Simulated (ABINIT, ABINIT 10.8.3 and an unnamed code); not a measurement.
# Excitons of K2Se (Fm-3m): kernels and approximations

Aim: the absorption spectrum of K2Se (Fm-3m) with electron-hole interaction, and what each part of the kernel does.

Main program and level: ABINIT 10.8.3 and the unnamed code; LDA and many-body steps on it, plane waves.

## Step 1: Set-up

The structure is cubic, space group Fm-3m (No. 225). The conventional cell has a = 7.676 Å, b = 7.676 Å, c = 7.676 Å, α = 90.00°, β = 90.00°, γ = 90.00°. K has 4 Se at 3.32 Å nearest. Nearest to Se lie 8 K at 3.32 Å. Farther neighbours and most contacts between anions are not listed.

The cell and positions come from the Crystallography Open Database and are kept as given unless a step says otherwise.

## Step 2: Empty states on the mesh, 2×2×2 mesh, 82 bands

This step: ABINIT 10.8.3; DFT, LDA, plane waves, norm-conserving pseudopotentials.

The sums over transitions need many empty states on a uniform mesh; this step solves for them.

Contents of run.abi:

```
acell 3*1.0 Angstrom
rprim 
  -0.000000000000 3.838000000000 3.838000000000
  3.838000000000 -0.000000000000 3.838000000000
  3.838000000000 3.838000000000 -0.000000000000
ntypat 2
znucl 19 34
natom 3
typat 1 1 2
xred 
  0.250000000000 0.250000000000 0.250000000000
  0.750000000000 0.750000000000 0.750000000000
  0.000000000000 0.000000000000 0.000000000000
pp_dirpath "pseudos"
pseudos "K.upf, Se.upf"
ecut 48
ngkpt 2 2 2
nshiftk 1
shiftk 0 0 0
kptopt 1
chksymbreak 0
iscf -2
irdden 1
istwfk *1
nband 82
nbdbuf 6
tolwfr 1e-09
nstep 60
prtvol 0
indata_prefix "in"
outdata_prefix "out"
tmpdata_prefix "tmp"
```

Started as:

```sh
$ OMP_NUM_THREADS=1 mpirun -n 3 abinit run.abi > log
```

Numbers of over 12 decimals in the logs are rounded to 6 here.

The log of the run:

```text
.Version 10.8.3 of ABINIT. v10.8.2 released Aug 2026.

 Symmetries : space group Fm -3 m (#225); Bravais cF (face-center cubic)
[... echo of the input left out ...]
== DATASET  1 ==================================================================
-   mpi_nproc: 3, omp_nthreads: 1 (-1 if OMP is not activated)

--- !DatasetInfo
iteration_state: {dtset: 1, }
dimensions: {natom: 3, nkpt: 3, mband: 82, nsppol: 1, nspinor: 1, nspden: 1, mpw: 12150, }
cutoff_energies: {ecut:  48.0, pawecutdg:  -1.0, }
[...]
0.95489    0.97650    0.97926    0.97926    0.97926    1.01211    1.09090    1.09090
   1.09090    1.17302    1.17302    1.17302    1.18464    1.18464    1.18464    1.26891
   1.26895    1.26898
 prteigrs : prtvol=0 or 1, do not print more k-points.

== END DATASET(S) ==============================================================
================================================================================

 -outvars: echo values of variables after computation  --------
            nband          82
             nkpt           3
          spgroup         225
 [... the other variables as echoed above ...]

 Calculation completed.
```

Wall time 27 s (3 MPI ranks of Intel Xeon Platinum 8488C (Sapphire Rapids), shared host); peak memory 0.36 GiB.

Numbers from this step:

```
gap                                                           : 1.896 eV
k of the valence top                                          : 0.5, 0.5, 0
k of the conduction bottom                                    : 0, 0, 0
least direct gap                                              : 2.037 eV
k points computed                                             : 3
lowest point of the top converged band, above the valence top : 30.59 eV
```

On this mesh the gap is 1.896 eV.

The density comes from a self-consistent run that is not shown.

## Step 3: Screening, 2×2×2 mesh, 76 bands, screening to 98 eV

The RPA dielectric matrix is built and inverted for each q.

This step: RPA screening on LDA, plane waves, norm-conserving pseudopotentials.

Changes to run.abi since step 2:

```diff
@@ -21,10 +21,11 @@
 chksymbreak 0
-iscf -2
-irdden 1
 istwfk *1
-nband 82
-nbdbuf 6
-tolwfr 1e-09
-nstep 60
-prtvol 0
+occopt 1
+irdwfk 1
+optdriver 3
+nband 76
+ecuteps 3.6
+inclvkb 2
+awtr 1
+symchi 1
 indata_prefix "in"
```

Started as:

```sh
$ OMP_NUM_THREADS=1 mpirun -n 4 abinit run.abi > log
```

The log of the run:

```text
.Version 10.8.3 of ABINIT. v10.8.2 released Aug 2026.

 Symmetries : space group Fm -3 m (#225); Bravais cF (face-center cubic)
[... echo of the input left out ...]
== DATASET  1 ==================================================================
-   mpi_nproc: 4, omp_nthreads: 1 (-1 if OMP is not activated)

--- !DatasetInfo
iteration_state: {dtset: 1, }
dimensions: {natom: 3, nkpt: 3, mband: 76, nsppol: 1, nspinor: 1, nspden: 1, mpw: 12150, }
cutoff_energies: {ecut:  48.0, pawecutdg:  -1.0, }
[...]
--------------------------------------------------------------------------------
[... chi0 elements left out ...]
 For q-point:  0.000010 0.000020 0.000030
  dielectric constant =   4.5272
  dielectric constant without local fields =   5.5581

  Average fulfillment of the sum rule on Im[epsilon] for q-point    1 :     33.86  [%]
[... wings left out ...]
  q-point number  2        q = ( 0.500000, 0.000000, 0.000000) [r.l.u.]
--------------------------------------------------------------------------------
[... chi0 elements left out ...]
  Average fulfillment of the sum rule on Im[epsilon] for q-point    2 :     38.75  [%]

 [... 1 further q-points ...]
```

Wall time 14 s (4 MPI ranks); peak memory 1.3 GiB.

This step gave:

```
ε∞ with local fields, on this mesh, along the program's q direction : 4.527
the same without local fields                                       : 5.558
plasma frequency                                                    : 22.63 eV
plane waves in the screening matrix                                 : 259
```

Local fields lower ε∞ by 19 %. On a Γ-centred mesh this coarse the value itself is usually too large, while a short band sum pulls it down.

## Step 4: Self-energy, 2×2×2 mesh, 76 bands, screening to 98 eV

The self-energy is evaluated for the states that the input lists, and the levels follow from it, in one-shot runs by the linearised quasiparticle equation.

This step: G0W0 on LDA, plane waves, norm-conserving pseudopotentials.

Changes to run.abi since step 3:

```diff
@@ -24,8 +24,17 @@
 irdwfk 1
-optdriver 3
+optdriver 4
 nband 76
+gwcalctyp 0
+ecutsigx 48
+symsigma 1
+nkptgw 2
+kptgw 
+  0.5000000000 0.5000000000 0.0000000000
+  0.0000000000 0.0000000000 0.0000000000
+bdgw 
+  20 23
+  19 24
 ecuteps 3.6
-inclvkb 2
-awtr 1
-symchi 1
+irdscr 1
+ppmodel 1
 indata_prefix "in"
```

The log of the run:

```text
.Version 10.8.3 of ABINIT. v10.8.2 released Aug 2026.

 Symmetries : space group Fm -3 m (#225); Bravais cF (face-center cubic)
[... echo of the input left out ...]
== DATASET  1 ==================================================================
-   mpi_nproc: 4, omp_nthreads: 1 (-1 if OMP is not activated)

--- !DatasetInfo
iteration_state: {dtset: 1, }
dimensions: {natom: 3, nkpt: 3, mband: 76, nsppol: 1, nspinor: 1, nspden: 1, mpw: 12150, }
cutoff_energies: {ecut:  48.0, pawecutdg:  -1.0, }
[...]
Band     E0 <VxcDFT>   SigX SigC(E0)      Z dSigC/dE  Sig(E)    E-E0       E
[...]
23   6.490  -8.961  -3.837  -2.932   0.830  -0.205  -7.142   1.819   8.308
       24   6.490  -8.961  -3.837  -2.932   0.830  -0.205  -7.142   1.819   8.308

== END DATASET(S) ==============================================================
================================================================================

 -outvars: echo values of variables after computation  --------
           etotal      0.0000000000E+00
            nband          76
             nkpt           3
          spgroup         225
 [... the other variables as echoed above ...]

 Calculation completed.
```

Elapsed: 8.4 s, on 4 MPI ranks; peak memory 1.2 GiB.

Numbers from this step:

* G0W0 gap on the points computed: 3.057 eV
* starting gap on the mesh: 1.896 eV
* k of the valence top: 0.5, 0.5, 0
* k of the conduction bottom: 0, 0, 0
* least direct G0W0 gap on the computed points: 3.172 eV

The gap on the mesh goes from 1.90 eV to 3.06 eV, a correction of +1.16 eV.

The gap opens by 1.161 eV; the next steps shift the empty bands rigidly by 1.161 eV.

## Step 5: Excitons

Optical absorption needs the electron-hole interaction, solved here in a basis of vertical transitions on the mesh.

This step: Bethe-Salpeter equation on LDA with a scissors shift, plane waves, norm-conserving pseudopotentials.

Changes to run.abi since step 4:

```diff
@@ -24,17 +24,17 @@
 irdwfk 1
-optdriver 4
-nband 76
-gwcalctyp 0
-ecutsigx 48
-symsigma 1
-nkptgw 2
-kptgw 
-  0.5000000000 0.5000000000 0.0000000000
-  0.0000000000 0.0000000000 0.0000000000
-bdgw 
-  20 23
-  19 24
+optdriver 99
+bs_calctype 1
+mbpt_sciss 1.161 eV
+bs_loband 19
+nband 25
+bs_exchange_term 1
+bs_coulomb_term 11
+bs_coupling 0
+bs_algorithm 1
+bs_freq_mesh 0 9 0.05 eV
+zcut 0.15 eV
 ecuteps 3.6
+ecutwfn 24
+inclvkb 2
 irdscr 1
-ppmodel 1
 indata_prefix "in"
```

The log of the run:

```text
.Version 10.8.3 of ABINIT. v10.8.2 released Aug 2026.

 Symmetries : space group Fm -3 m (#225); Bravais cF (face-center cubic)
[... echo of the input left out ...]
== DATASET  1 ==================================================================
-   mpi_nproc: 4, omp_nthreads: 1 (-1 if OMP is not activated)

--- !DatasetInfo
iteration_state: {dtset: 1, }
dimensions: {natom: 3, nkpt: 3, mband: 25, nsppol: 1, nspinor: 1, nspden: 1, mpw: 4314, }
cutoff_energies: {ecut:  24.0, pawecutdg:  -1.0, }
electrons: {nelect:   4.20000000E+01, charge:   0.00000000E+00, occopt:   1.00000000E+00, tsmear:   1.00000000E-02, }

 Exciton: Calculation of dielectric properties by solving the Bethe-Salpeter equation
 in frequency domain and reciprocal space on a transitions basis set.
 Based on a program developed by L. Reining, V. Olevano, F. Sottile,
 S. Albrecht, and G. Onida. Incorporated in ABINIT by M. Giantomassi.

.Using double precision arithmetic ; gwpc =  8

[... cell and pseudopotentials left out ...]
--------------------------------------------------------------------------------

 ==== K-mesh for the wavefunctions ====
 Number of points in the irreducible wedge :     3
[... list of points left out ...]
 Together with 48 symmetry operations and time-reversal symmetry
 yields     8 points in the full Brillouin Zone.

 ==== Q-mesh for the screening function ====
 Number of points in the irreducible wedge :     3
[... list of points left out ...]
 Together with 48 symmetry operations and time-reversal symmetry
 yields     8 points in the full Brillouin Zone.

 vcoul_init : cutoff-mode = AUXILIARY_FUNCTION
 q-points for optical limit:   1
     1)      0.000010    0.000020    0.000030
 setmesh: FFT mesh size selected  =    32x   32x   32
          total number of points  =        32768

 ==== Fundamental parameters for the solution of the Bethe-Salpeter equation: ====
 Algorithm: Direct diagonalization.
 Dimension of the v, W matrices,  npweps  = 259
 Cutoff for the wavefunctions,    npwwfn  = 4279
 Number of k-points in the IBZ,   nkibz   = 3
 Highest empty band included,     nband   = 25
 === Spin UP ===
 Number of resonant transitions          96
 Lowest occupied state                   19
 Highest occupied state                  21
 Lowest unoccupied state                 22
 Highest unoccupied state                25
 Minimum frequency [eV]           Emin    =   0.00
 Maximum frequency [eV]           Emax    =   9.00
 Frequency step [eV]              dE      =   0.05
 Lorentzian broadening [eV]       eta     =   0.15
 RPA L0 with KS energies and KS wavefunctions
 Scissors operator energy [eV] =          1.16
 Local fields effects (v term) included
 Excitonic effects (W term) included
 Full W_GG' included
 W is read from an external SCR file
 Resonant-only calculation (Hermitian case)

 Calculating epsilon_Macro(q-->0,w), along the following directions:
 q = (  1.332887  0.000000  0.000000) [r.l.u.]
 q = (  0.000000  1.332887  0.000000) [r.l.u.]
 q = (  0.000000  0.000000  1.332887) [r.l.u.]
 q = (  0.000000  1.154314  1.154314) [r.l.u.]
 q = (  1.154314  0.000000  1.154314) [r.l.u.]
 q = (  1.154314  1.154314  0.000000) [r.l.u.]
 Number of electrons calculated from density =   41.7768; Expected =   42.0000
 average of density, n =  0.054751
 r_s =    1.6337
 omega_plasma =   22.5711 [eV]

. Writing resonant excitonic Hamiltonian on file out_BSR; file size=   0.00 [Gb].
 Direct diagonalization of the resonant excitonic Hamiltonian, Matrix size= 96
. Using LAPACK sequential version.
 Excitonic eigenvalues in eV up to n=   32
   2.40764   2.40937   2.40938   3.50377   3.57371   3.57411   3.62006   3.62009
   3.65558   4.41866   4.41919   4.45065   4.64963   4.66292   4.67283   4.67345
   4.71539   4.71649   4.75065   4.76851   4.83350   4.84729   4.88630   4.89400
   4.90571   5.05902   5.06360   5.06691   5.12925   5.14636   5.14641   5.17503

 First excitonic eigenvalue=    2.41 [eV]
 Last  excitonic eigenvalue=    8.56 [eV]

 GW  direct gap       3.20  0.00 [eV]
 EXC direct gap       2.41  0.00 [eV]
 EXC binding energy   0.79  0.00 [eV]

 Excitonic eigenvalues up to the GW energy gap [eV]
  1 (  2.41  0.00)
  2 (  2.41  0.00)
  3 (  2.41  0.00)

 Macroscopic dielectric function:
 omega [eV] <KS_RPA_nlf>  <GW_RPA_nlf>  <BSE>
   0.0000   4.5875   0.0000   3.5717   0.0000   4.3339   0.0000
   0.0500   4.5888   0.0078   3.5721   0.0024   4.3349   0.0058
   0.1000   4.5926   0.0156   3.5733   0.0047   4.3377   0.0115
   0.1500   4.5990   0.0235   3.5752   0.0071   4.3425   0.0174
   0.2000   4.6080   0.0316   3.5780   0.0095   4.3492   0.0233
   0.2500   4.6197   0.0398   3.5815   0.0119   4.3578   0.0293
   0.3000   4.6341   0.0483   3.5858   0.0143   4.3684   0.0355
   0.3500   4.6513   0.0572   3.5909   0.0168   4.3811   0.0418
   0.4000   4.6714   0.0664   3.5969   0.0193   4.3959   0.0483
   0.4500   4.6946   0.0760   3.6037   0.0218   4.4129   0.0551

 Writing KS-RPA macroscopic dielectric function without local fields to file: out_RPA_NLF_MDF
 Writing GW-RPA macroscopic dielectric function without local fields to file: out_GW_NLF_MDF
 Writing EXC Macroscopic dielectric function to file: out_EXC_MDF

== END DATASET(S) ==============================================================
================================================================================

 -outvars: echo values of variables after computation  --------
           etotal      0.0000000000E+00
            nband          25
             nkpt           3
          spgroup         225
 [... the other variables as echoed above ...]

 Calculation completed.
```

It took 4.7 s on 4 MPI ranks; peak memory 0.53 GiB; 18 s of CPU time.

Numbers from this step:

- direct gap of the transition levels: 3.198 eV
- transitions in the window: 96
- first strong exciton (over a fiftieth of the strongest listed): 2.408 eV
- lowest state: 2.408 eV
- binding of the lowest state below the direct gap: 0.7909 eV
- Coulomb term of one mesh cell: 0.9340 eV

The binding is 0.85 times the screened Coulomb term of one mesh cell (0.93 eV), so it is not shown settled.

The lowest state lies at 2.408 eV, 0.791 eV under the direct gap.

Lines within 3 meV are set at the lowest of them, and the highest group, which the list may cut short, is left out. Lines of the exciton spectrum (strongest = 100):

| position (eV) | lines merged | oscillator strength, relative |
| --- | --- | --- |
| 2.408 | 3 | 100 |
| 3.504 | 1 | 0.0 |
| 3.574 | 2 | 2.9 |
| 3.620 | 2 | 5.8 |
| 3.656 | 1 | 3.9 |
| 4.419 | 2 | 2.7 |
| 4.451 | 1 | 1.3 |
| 4.650 | 1 | 21 |
| 4.663 | 1 | 0.3 |

The ε₂ has structure finer than the step of the table below, so its rows give means over 0.2 eV, whole bins alone (the curve runs from 0 to 9 eV). Peaks (eV: height): BSE 2.40: 15.0, 4.65: 10.4, 5.60: 6.68; no electron-hole interaction 3.20: 12.0, 4.35: 2.80, 5.45: 11.6, 5.90: 7.00, 6.55: 5.25; Kohn-Sham, no shift 2.05: 11.9, 3.20: 2.77, 4.30: 11.7, 4.75: 6.94, 5.40: 5.21.

Mean over the three Cartesian directions of q; broadening 0.15 eV; transition window only. Limits: finite bands, cutoff and mesh; no spin-orbit coupling; coarse k mesh; exciton not shown settled in the k mesh. Table of ε₂ by photon energy; means over each step:

| photon energy (eV) | BSE | no electron-hole interaction | Kohn-Sham, no shift |
| --- | --- | --- | --- |
| 0.2 | 0.0234 | 0.00950 | 0.0317 |
| 0.4 | 0.0485 | 0.0193 | 0.0667 |
| 0.6 | 0.0776 | 0.0299 | 0.109 |
| 0.8 | 0.113 | 0.0418 | 0.166 |
| 1.0 | 0.161 | 0.0556 | 0.251 |
| 1.2 | 0.230 | 0.0722 | 0.393 |
| 1.4 | 0.338 | 0.0931 | 0.672 |
| 1.6 | 0.526 | 0.121 | 1.36 |
| 1.8 | 0.912 | 0.158 | 3.77 |
| 2.0 | 1.92 | 0.214 | 10.1 |
| 2.2 | 5.63 | 0.303 | 5.99 |
| 2.4 | 13.2 | 0.459 | 2.02 |
| 2.6 | 6.33 | 0.781 | 1.09 |
| 2.8 | 2.18 | 1.63 | 0.939 |
| 3.0 | 1.15 | 4.81 | 1.49 |
| 3.2 | 0.900 | 10.5 | 2.50 |
| 3.4 | 1.20 | 4.76 | 1.50 |
| 3.6 | 2.11 | 1.74 | 1.34 |
| 3.8 | 1.43 | 1.03 | 2.42 |
| 4.0 | 1.07 | 0.984 | 5.04 |
| 4.2 | 1.54 | 1.75 | 8.71 |
| 4.4 | 3.45 | 2.41 | 8.91 |
| 4.6 | 8.47 | 1.38 | 5.79 |
| 4.8 | 7.16 | 1.44 | 5.96 |
| 5.0 | 4.31 | 2.88 | 3.45 |
| 5.2 | 4.74 | 5.49 | 3.39 |
| 5.4 | 3.97 | 9.71 | 4.73 |
| 5.6 | 6.01 | 7.79 | 2.24 |
| 5.8 | 3.23 | 6.03 | 1.11 |
| 6.0 | 1.57 | 5.43 | 1.23 |
| 6.2 | 0.956 | 3.21 | 0.874 |
| 6.4 | 1.08 | 3.75 | 0.401 |
| 6.6 | 1.45 | 4.46 | 0.249 |
| 6.8 | 0.709 | 1.86 | 0.179 |
| 7.0 | 0.333 | 1.08 | 0.139 |
| 7.2 | 0.210 | 1.26 | 0.112 |
| 7.4 | 0.154 | 0.742 | 0.0933 |
| 7.6 | 0.121 | 0.362 | 0.0790 |
| 7.8 | 0.0977 | 0.234 | 0.0679 |
| 8.0 | 0.0811 | 0.173 | 0.0590 |
| 8.2 | 0.0689 | 0.136 | 0.0518 |
| 8.4 | 0.0596 | 0.111 | 0.0458 |
| 8.6 | 0.0523 | 0.0925 | 0.0409 |
| 8.8 | 0.0459 | 0.0788 | 0.0367 |

(Part 1 of 3 ends here.)

[Paths, hosts, dates, memory and timing lines, banners, echoed tables and standing remarks are left out of the program output.]

[Logs are printed without paths, hosts, clocks, repeated set-up lines and the standing remarks that a program may print on its own settings, such as how far it seeks lower states.]

[Runs of the session that timed out or met a known fault of the program may be left out.]

[Hosts, paths, dates, database ids (printed as entryN), source tags and the programs' standing remarks are cut or masked in the printed files.]

[G0W0 gaps are taken among the corrected bands and points alone; a level outside them can change the order at an edge.]

[Where the unnamed code stands beside ABINIT at settings called matched, ABINIT's density can come from a denser mesh and the files from another edition; pairs whose starting gaps differed by over 0.03 eV were left out, so agreement reads better than it is.]
